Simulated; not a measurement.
# Te_H (0) in a 64-atom cell of AlH3 (R-3c), part 2 of 2

How does the lattice of AlH3 (R-3c) respond to Te_H at charge 0, and which states lie at the filling edge? The model is a cell of 64 host atoms with 1 H taken out and 1 Te put in.

Plane-wave PAW DFT, r2SCAN; relaxation and single points of a defect supercell.

So far: Starting point; Geometry, r2SCAN.

## 2. Geometry, r2SCAN (continued)

Level of this step: plane-wave PAW DFT, r2SCAN; relaxation of all atoms of a defect supercell; PAW set soft_1.

Step by step:

| step | energy less that of the first step (eV) | largest force component (eV/Å) |
| --- | --- | --- |
| 1 | 0.0000 | 32.7633 |
| 2 | -13.1154 | 12.9004 |
| 3 | -17.9418 | 4.9132 |
| 4 | -20.3080 | 1.6321 |
| 5 | -20.9125 | 0.7608 |
| 6 | -20.9858 | 0.4572 |
| 7 | -21.0585 | 0.2197 |
| 8 | -21.0648 | 0.0972 |
| 9 | -21.0689 | 0.0197 |
| 10 | -21.0692 | 0.0050 |

The atoms that moved most (Å, from the sites as typed, ahead of the random displacement, the mean shift of all atoms taken out):

| atom | dx | dy | dz | length |
| --- | --- | --- | --- | --- |
| Te28 | 0.370 | -0.640 | 0.001 | 0.739 |
| H13 | 0.163 | 0.213 | -0.390 | 0.473 |
| H31 | -0.265 | -0.036 | 0.390 | 0.473 |
| Al58 | 0.210 | 0.276 | -0.205 | 0.402 |
| Al25 | -0.344 | -0.043 | 0.204 | 0.402 |
| H43 | 0.298 | 0.188 | -0.081 | 0.361 |
| H32 | -0.311 | -0.164 | 0.081 | 0.361 |
| H30 | -0.280 | 0.109 | 0.129 | 0.326 |

The largest force component ends at 0.0050 eV/Å, within the tolerance of 0.01 eV/Å. The energy fell by 21.07 eV, counted from the randomly displaced start.

Neighbours of Te28 at the end:

| atom | distance (Å) |
| --- | --- |
| Al25 | 2.455 |
| Al58 | 2.455 |
| H46 | 2.473 |
| H14 | 2.474 |
| H48 | 2.540 |
| H3 | 2.540 |
| H31 | 2.723 |
| H13 | 2.724 |

## 3. Levels and charges at this geometry

The relaxed structure is kept and the sampling changed to a 2×2×2 shifted mesh. This run also reports how far each state near the gap is spread, and the spin density at the nuclei.

The sampling is now a 2×2×2 shifted mesh.

The input, q0_M1.point/input.yaml:

```yaml
crystal:
  checkpoint: "../q0_M1.relax_smeared.run"
  host: checkpoint
basis:
  ecutwfc: 500
  xc_grid: 2
hamiltonian:
  xc: r2scan
  pseudopotentials: { kind: paw, paw: { folder: soft_1 } }
kpoints:
  mp_grid: { grid: [2, 2, 2], shift: [0.5, 0.5, 0.5] }
magnetization:
  spin_polarized: true
  initial_magnetization: 1
  spin_locking: { lock_magnetization: hard }
scf:
  occupations: { method: fermi_dirac, width: 0.01 }
  max_iter: 80
output:
  forces: true
  eigenvalues: true
  charged_corrections:
    epsilon: [5.03, 5.03, 5.22]
    static_epsilon: [11.55, 11.55, 14.49]
    defect_position: [0.375, 0.561265, 0.688735]
  eigenstates: { localisation: true }
  populations: true
  efg: {}
  band_densities: [{ bands: [v1, v1] }, { bands: [c1, c1] }]
  write_density: true
  write_potential: true
  volumetric_format: npy
checkpoint:
  read: "../q0_M1.relax_smeared.run"
  write: "../q0_M1.point.run"
  compress: false
  write_wavefunctions: false
  write_every: 100000
```

On the command line:

```sh
> dft run input.yaml --threads 4 --pin off --max-ram 7536MiB --backend cpu --events-out ev --progress --plain --runs-dir out
```

Numbers of over 12 decimals in the logs are rounded to 6 here.

The log of the run:

```text
[...]
crystal.checkpoint: the structure is that of <dir>, a `relax` run, at its step 10: its result, under r2scan at a charge of 0 e; 64 atoms read, 0 with a starting moment; crystal.structure_sha256 for this input is
Te: output.efg is read without spin–orbit coupling, which moves field gradients at and beside such atoms by some per cent and up to a factor of two; PAW files take it under magnetization.noncollinear and magnetization.spin_orbit
[...]
Crystal: 64 atoms, lattice volume = 533.133 Å³
Basis set: ecut = 500 eV, 13517 PW (Γ), exchange–correlation on 144×144×144 points (8 copies of the dense FFT grid, shifted against one another)
Bands: 120, of which v1, the nominal top of the filled ones, is band 56 counted from 1 (55 counted from 0)
Symmetry: 1 space group operations
[...]
k-points: 4 of 8 (time reversal used)
[...]
Stability of the state it starts from, as read at its close in the collinear treatment: not read, because the mixer in use, unlike msr1, does not test its closes by its own steps (another_mixer); its run was given moments
Starting moments: Σ|m| = 1 μB on 64 of 64 sites; this step starts from the density that it was given
[...]
SCF iter  11: F=-16390.455114 eV  HF=-16390.455114 eV  |F-HF|=9.82e-10  |Δ(HF+E_count)|=   3.45e-9  Δρ=4.69e-7 (↑4.69e-7 ↓4.44e-7)  dr2=3.73e-9  dr2_τ=2.63e-11  dr2_m=1.02e-10  M=1.000 μB ∫|m|=1.168 μB  ethr=1.28e-11  ⟨swp⟩=7.4  Hψ=3946  notcnv=0
SCF 1 converged in 11 iterations: F = -16390.455114 eV  dr2 = 3.73e-9
[...]
this state was not tested for a lower state beside it, because the mixer in use, unlike msr1, does not test its closes by its own steps (another_mixer; see scf.mixing.algorithm and scf.lower_state_search)
SCF converged after 11 iterations
Magnetization: 1.0000 μB (56.0000 up, 55.0000 down)
Absolute magnetization: 1.1616 μB (∫|ρ↑−ρ↓|, with the PAW one-centre terms)
[...]
Per-site moments (μB) at R_I (Å): [(0.000856127, 0.694751), (0.00111309, 0.691442), (0.00162478, 0.691693), [... 61 left out ...]
Free energy (F): -16390.455114 eV
[...]
Internal energy: -16390.455114 eV  (E = F + TS)
E sigma→0 (E₀):  -16390.455114 eV
Fermi energy:    4.073053 (↑ 4.405113, ↓ 3.865027) eV
[...]
--- Forces (eV/Å), atoms counted from 1 ---
  atom   1  Al    -0.00722571     0.06803959    -0.01761135
  atom   2  Al     0.04685341     0.09622614    -0.04684008
  [... 11 atoms left out ...]
  atom  14  H     -0.05937631    -0.13734445     0.04772757
  [... 8 atoms left out ...]
  atom  23  H      0.01452875     0.09700198     0.03046002
  [... 1 atom left out ...]
  atom  25  Al     0.22272333    -0.13491945    -0.04841527
  [... 1 atom left out ...]
  atom  27  H     -0.06632927    -0.00623663     0.00742435
  atom  28  Te     0.03796971    -0.07139369    -0.00313923
  atom  29  H     -0.09311349     0.03412991    -0.03346824
  [... 13 atoms left out ...]
  atom  43  H     -0.03802490    -0.00219822    -0.03559431
  [... 2 atoms left out ...]
  atom  46  H      0.14894754    -0.01513691    -0.04960872
  [... 9 atoms left out ...]
  atom  56  H      0.04102306     0.05837490    -0.00384755
  [... 1 atom left out ...]
  atom  58  Al     0.00022121    -0.26154991     0.05298261
  [... 6 atoms left out ...]
  max |Σ_I F_I| component: 3.40e-5 eV/Å
--- PAW observables at the nuclei: V_zz in 10²¹ V/m², potentials from the cell's mean, atoms counted from 1 ---
  [... 26 lines on atoms farther from the defect left out ...]
  atom  14  H  V_zz =    +0.969132   η = 0.0973   by run symmetry: allowed
            electrostatic potential = -39.819779 V   contact ρ = 2.937099 e/Å³   contact ρ_s (e/Å³): all electrons +0.217132, valence +0.219115
  [... 16 lines on atoms farther from the defect left out ...]
  atom  23  H  V_zz =    +1.212114   η = 0.2129   by run symmetry: allowed
[...]
atom  25  Al V_zz =    -3.474727   η = 0.2648   by run symmetry: allowed
[...]
atom  27  H  V_zz =    +1.248176   η = 0.2060   by run symmetry: allowed
[...]
atom  28  Te V_zz =   +63.158958   η = 0.1582   by run symmetry: allowed
[...]
atom  29  H  V_zz =    +1.212024   η = 0.2130   by run symmetry: allowed
[...]
atom  43  H  V_zz =    +0.931270   η = 0.1537   by run symmetry: allowed
[...]
atom  46  H  V_zz =    +0.969336   η = 0.0973   by run symmetry: allowed
[...]
atom  56  H  V_zz =    +1.246725   η = 0.2064   by run symmetry: allowed
[...]
atom  58  Al V_zz =    -3.472666   η = 0.2691   by run symmetry: allowed
[...]
--- Band table (eV; the first three rows and the last of 8) ---
[...]
[... further k-points left out ...]
--- Löwdin populations: 64 sites ---
  site symbol       q [e]    m [muB]
     0     Al      2.1851     0.0055
     1     Al      2.2368     0.0104
  [... 11 atoms left out ...]
    13      H      1.2304     0.0642
  [... 8 atoms left out ...]
    22      H      1.2387     0.0007
  [... 1 atom left out ...]
    24     Al      2.3377    -0.0126
  [... 1 atom left out ...]
    26      H      1.2376     0.0007
    27     Te     15.7835     0.6942
    28      H      1.2386     0.0007
  [... 13 atoms left out ...]
    42      H      1.2474     0.0180
  [... 2 atoms left out ...]
    45      H      1.2303     0.0646
  [... 9 atoms left out ...]
    55      H      1.2375     0.0007
  [... 1 atom left out ...]
    57     Al      2.3378    -0.0126
  [... 6 atoms left out ...]
  spilling = 0.008901 (of n_electrons = 111.000000)
--- Band densities, each state counted as filled ---
  window                                       electrons  max residual (eV)  cut levels
  bands: [v1, v1]                    1.000000 + 1.000000             4.6e-4           0
  bands: [c1, c1]                    1.000000 + 1.000000             4.2e-4           0
```

Run time: 77 s. Hardware: 4 threads of Arm Neoverse V2, shared host; peak memory 2.4 GiB; 4.8 min of CPU time.

Under r2SCAN at a 2×2×2 shifted mesh the largest force component on this structure is 0.26 eV/Å, so it isn't at rest in these settings.

From eigenstates.tsv, first k-point; energies on the run's zero. The participation number counts the atoms that a state is spread over, of 64; bands count from 0.

| spin | band | energy (eV) | occupation | participation | largest share on | share |
| --- | --- | --- | --- | --- | --- | --- |
| down | 49 | 1.294 | 1.00 | 37.7 | H62 | 0.05 |
| down | 50 | 1.361 | 1.00 | 37.1 | H14 | 0.05 |
| down | 51 | 1.424 | 1.00 | 33.3 | H51 | 0.05 |
| down | 52 | 1.602 | 1.00 | 36.1 | H11 | 0.05 |
| down | 53 | 2.823 | 1.00 | 9.9 | Te28 | 0.27 |
| down | 54 | 2.917 | 1.00 | 7.9 | Te28 | 0.33 |
| down | 55 | 4.553 | 0.00 | 6.5 | Te28 | 0.36 |
| down | 56 | 5.259 | 0.00 | 47.0 | Al18 | 0.04 |
| down | 57 | 5.924 | 0.00 | 55.4 | H30 | 0.04 |
| down | 58 | 6.199 | 0.00 | 56.3 | Al17 | 0.03 |
| down | 59 | 6.464 | 0.00 | 52.1 | Al26 | 0.03 |
| up | 50 | 1.300 | 1.00 | 36.7 | H12 | 0.05 |
| up | 51 | 1.395 | 1.00 | 34.0 | H51 | 0.05 |
| up | 52 | 1.573 | 1.00 | 36.0 | H11 | 0.05 |
| up | 53 | 2.702 | 1.00 | 10.1 | Te28 | 0.27 |
| up | 54 | 2.781 | 1.00 | 8.2 | Te28 | 0.32 |
| up | 55 | 3.550 | 1.00 | 6.0 | Te28 | 0.37 |
| up | 56 | 5.216 | 0.00 | 47.3 | Al41 | 0.04 |
| up | 57 | 5.904 | 0.00 | 55.9 | H30 | 0.03 |
| up | 58 | 6.156 | 0.00 | 56.1 | Al17 | 0.03 |
| up | 59 | 6.437 | 0.00 | 52.1 | Al26 | 0.03 |
| up | 60 | 6.686 | 0.00 | 56.4 | Al9 | 0.03 |

Under r2SCAN at the first k-point of a 2×2×2 shifted mesh, the highest filled state is spin up, spread over 6 of 64 atoms, and the lowest empty one, 1.00 eV above it, is spin down, spread over 7 of 64 atoms.

Löwdin populations of the atoms near the centre, and their excess over far atoms of the same element, which can also hold differences between inequivalent host sites (the log counts sites from 0):

| atom | distance from the centre (Å) | electrons | excess |
| --- | --- | --- | --- |
| Te28 | 0.74 | 15.784 | - |
| Al58 | 2.11 | 2.338 | 0.125 |
| Al25 | 2.11 | 2.338 | 0.125 |
| H56 | 2.44 | 1.238 | -0.005 |
| H27 | 2.44 | 1.238 | -0.005 |
| H29 | 2.46 | 1.239 | -0.004 |
| H23 | 2.46 | 1.239 | -0.004 |
| H46 | 2.68 | 1.230 | -0.012 |

The largest moments in the atoms' spheres: Te28 0.26, H46 0.06, H14 0.06, H43 0.01, H32 0.01, H13 0.01 μB.

Contact couplings A = (2/3) μ0 ge μB gN μN ρs / (2S h), for each element's most abundant magnetic isotope:

| atom | isotope | distance from the centre (Å) | contact spin density (e/Å³) | A (MHz) |
| --- | --- | --- | --- | --- |
| H46 | 1H | 2.68 | 0.218 | 144.7 |
| H14 | 1H | 2.68 | 0.217 | 143.8 |
| Te28 | 125Te | 0.74 | 0.292 | -61.6 |
| Al9 | 27Al | 3.44 | 0.254 | 43.9 |
| Al50 | 27Al | 3.44 | 0.254 | 43.9 |
| H43 | 1H | 2.77 | 0.0519 | 34.4 |
| H32 | 1H | 2.77 | 0.0517 | 34.3 |
| Al1 | 27Al | 4.22 | 0.118 | 20.3 |
| Al34 | 27Al | 4.22 | 0.117 | 20.3 |
| Al25 | 27Al | 2.11 | -0.114 | -19.8 |

Spin density in the ac plane at fractional y = 0.561, through the centre, with atoms of Al and H within 0.45 Å of it.

Values in units of 1e-2 e/Å³, 13 rows by 16 columns, each cell a mean:
```
-0.1 -0.2  0.2  0.0 -0.2  0.0 -0.1 -0.1  0.1  0.0  0.0  0.0  0.2  0.1  0.0  0.1
 0.1 -0.3  1.4  2.3  0.0  0.8  1.4  0.1  0.1  0.4  0.1  0.0  0.0  0.0  0.0  0.4
 0.5 -0.2  1.5  7.3  4.6  0.3  6.1  3.9  0.1  0.3  0.5  0.1  0.0  0.0  0.0  0.3
 0.3  0.1  0.2  4.4  9.0  1.7  3.3  8.6  2.9  0.0  0.2  0.2  0.1  0.0  0.0  0.1
 0.0  0.1  0.0  0.7  3.6  3.6  0.1  3.8  3.7  0.8  0.0  0.1  0.1  0.0  0.0  0.0
 0.0  0.0  0.0  0.0  0.3  0.9  0.0 -0.4  0.8  0.6  0.1  0.0  0.0  0.0  0.0  0.0
 0.0  0.0  0.0  0.0  0.0  0.0 -0.1 -0.3 -0.2  0.0  0.0  0.0  0.0  0.0  0.0  0.0
 0.0  0.0  0.0  0.0  0.1  0.1  0.1  0.0  0.0  0.0  0.0  0.0  0.0  0.0  0.0  0.0
 0.0  0.0  0.0  0.0  0.0  0.1  0.1  0.1  0.1  0.1  0.1  0.0  0.0  0.0  0.0  0.0
 0.0  0.0  0.0  0.0  0.0  0.0  0.0  0.0  0.0  0.0  0.0  0.0  0.0  0.1  0.0  0.0
 0.0  0.0  0.0  0.0  0.0  0.1  0.1  0.1  0.0  0.0  0.0  0.0  0.0  0.1  0.1  0.0
 0.0  0.0  0.0  0.0  0.1  0.1  0.1  0.1  0.1  0.0  0.0  0.1  0.1  0.1  0.1  0.1
 0.0  0.0  0.0  0.0  0.0  0.1  0.1  0.1  0.0  0.0  0.0  0.1  0.2  0.2  0.0  0.1
```
Columns run along a (9.4 Å), rows up along c (9.4 Å). Atoms in or near the plane, at fractional coordinates: Al at (0.98, 0.01), H at (0.38, 0.20), H at (0.32, 0.43), Al at (0.00, 0.50), Al at (0.49, 0.00), H at (0.86, 0.21), H at (0.87, 0.69), H at (0.80, 0.95).

Electrostatic potential energy in the ac plane at fractional y = 0.561, through the centre, with atoms of Al and H within 0.45 Å of it. With pseudopotentials it is smooth inside the atoms' cores, unlike the true potential.

Values in eV, 13 rows by 16 columns, each cell a mean:
```
-11  -3   5   6   6   5  -3  -8  -8  -6   5   7   4  -1  -6  -7
 -5   0   4   2  -2   0   4   0  -5  -2   4   6   5   5   5  -1
  6   5   5   0 -18 -19  -9   3   5   5   6   7   5   4   6   6
  8   7   7   5 -10 -20 -20  -6   6   7   7   8   6  -8  -7   6
  7   8   8   7   5  -4 -11  -4   5   7   8   8   7   1  -9   3
 -1   6   8   8   7   5   1   0   4   7   8   8   6   2  -9  -8
 -8  -1   6   7   6   1  -3 -11  -7   2   7   7   5   0  -9  -5
-11  -7   4   6   6   2   0 -10 -11  -8   3   6   6   4   1  -8
  1   2   5   6   5   5   5   2  -5  -6   2   5   5   5   6   5
  7   6   7   7   6  -2   1   6   5   4   5   6   5  -5   2   7
  7   8   8   8   7  -3 -14   4   7   7   7   7   6  -7 -11   6
  5   7   8   8   7   3  -5  -3   4   7   8   7   5   0  -6  -2
 -7   4   7   8   7   2 -10  -6  -8   2   7   7   4  -2 -11  -5
```
Columns run along a (9.4 Å; values clipped at the 3rd and 97th percentile), rows up along c (9.4 Å). Atoms in or near the plane, at fractional coordinates: Al at (0.98, 0.01), H at (0.38, 0.20), H at (0.32, 0.43), Al at (0.00, 0.50), Al at (0.49, 0.00), H at (0.86, 0.21), H at (0.87, 0.69), H at (0.80, 0.95).

Valence density in the ac plane at fractional y = 0.561, through the centre, with atoms of Al and H within 0.45 Å of it. It is the smooth field of the valence electrons, not physical close to the nuclei.

Values in e/Å³, 13 rows by 16 columns, each cell a mean:
```
0.1 0.2 0.1 0.1 0.1 0.2 0.2 0.1 0.1 0.2 0.1 0.1 0.3 0.5 0.3 0.1
0.1 0.1 0.2 0.3 0.4 0.3 0.2 0.1 0.1 0.2 0.1 0.1 0.1 0.2 0.2 0.2
0.1 0.1 0.1 0.3 1.0 1.8 0.7 0.2 0.1 0.1 0.1 0.1 0.1 0.2 0.1 0.1
0.1 0.1 0.1 0.1 0.6 2.3 1.8 0.4 0.1 0.1 0.1 0.1 0.2 0.8 0.8 0.1
0.1 0.0 0.0 0.0 0.1 0.5 0.7 0.4 0.2 0.0 0.0 0.0 0.1 0.4 0.9 0.3
0.1 0.1 0.0 0.0 0.1 0.2 0.3 0.3 0.2 0.1 0.0 0.1 0.1 0.2 0.2 0.2
0.1 0.1 0.1 0.1 0.2 0.4 0.3 0.2 0.2 0.2 0.1 0.1 0.3 0.5 0.3 0.1
0.1 0.2 0.1 0.1 0.1 0.4 0.4 0.2 0.1 0.2 0.2 0.1 0.1 0.3 0.3 0.2
0.2 0.2 0.1 0.1 0.1 0.2 0.2 0.1 0.1 0.2 0.2 0.1 0.1 0.1 0.1 0.1
0.1 0.1 0.1 0.1 0.2 0.5 0.4 0.1 0.1 0.2 0.1 0.1 0.3 0.6 0.3 0.1
0.0 0.0 0.1 0.0 0.1 0.6 1.1 0.3 0.1 0.1 0.1 0.1 0.1 0.8 1.0 0.2
0.1 0.0 0.0 0.0 0.1 0.2 0.4 0.3 0.1 0.0 0.0 0.1 0.1 0.2 0.4 0.3
0.1 0.1 0.0 0.0 0.1 0.2 0.2 0.1 0.1 0.1 0.1 0.1 0.3 0.3 0.2 0.1
```
Columns run along a (9.4 Å), rows up along c (9.4 Å). Atoms in or near the plane, at fractional coordinates: Al at (0.98, 0.01), H at (0.38, 0.20), H at (0.32, 0.43), Al at (0.00, 0.50), Al at (0.49, 0.00), H at (0.86, 0.21), H at (0.87, 0.69), H at (0.80, 0.95).

From the caveats of place-levels on the r2SCAN run of this state at a 2×2×2 shifted mesh, each cut to its opening words:

- charge 0 (1 μB): its alignment with the host at atomic sites is doubtful: the cell is too small to show whether the defect's potential has decayed: take a larger one
- charge 0 (1 μB): its alignment with the host at atomic sites is doubtful: the bonds of the host's hydrogens, which are not read, differ in the charged cell from the host's by [...]
- charge 0 (1 μB): its sublattices stand up to 0.0582 Å off the host's, which by the two runs' forces adds about +0.07 eV to its energy against the host's, and moves the band [...]
- charge 0 (1 μB): flagged: stability check not made

## 4. What came out

```
charge                                                                 : 0
total moment                                                           : 1.00 μB, locked in the input
energy gained in the first finished relaxation of this state as set up : 21.07 eV, from the randomly displaced start
largest displacement from the ideal sites                              : 0.74 Å
neighbours of Te28                                                     : Al 2.45, Al 2.46, H 2.47, H 2.47, H 2.54, H 2.54 Å
move of Te28 off its site                                              : 0.74 Å
highest filled state at the first k-point                              : spin up, spread over 6 of 64 atoms
lowest empty state at the first k-point                                : 1.00 eV above it, spin down, spread over 7 of 64 atoms
```

At charge 0 the cell relaxes by 21.07 eV from its start (a figure that depends in part on that start) in its first finished relaxation; after the last one (r2SCAN) atoms stand up to 0.74 Å from the ideal sites; at the first k-point the highest filled state is spread over 6 of 64 atoms and the lowest empty one lies 1.00 eV above it. place-levels (r2SCAN) holds charge 0 at 1 μB, and puts (0/−1) at 2.62 eV above the valence top, with a gap of 3.05 eV. The energy fell by 21.069 eV from the randomly displaced start; against the sites as typed, Te28 ends farthest off, by 0.74 Å, once the mean shift is taken out. Te28 ends 0.74 Å from where it was put, so the defect's name tells the start alone. Keep in mind: the images are only 8.9 Å apart; r2SCAN makes the gap too small and tends to spread out bound carriers; spin–orbit coupling, which can matter with heavy atoms, is left out; force components of up to 0.26 eV/Å remain in a run at the final settings.

[Logs are printed without paths, hosts, clocks, repeated set-up lines and the standing remarks that a program may print on its own settings, such as how far it seeks lower states.]

[Hosts, paths, dates, database ids (printed as entryN), source tags and the programs' standing remarks are cut or masked in the printed files.]

[A defect's name tells the site on which it was built; relaxed atoms can leave that site.]

[For some hosts the program warned that the k-mesh of the response run may be too coarse for force constants and the static dielectric constant; such warnings are not shown here.]
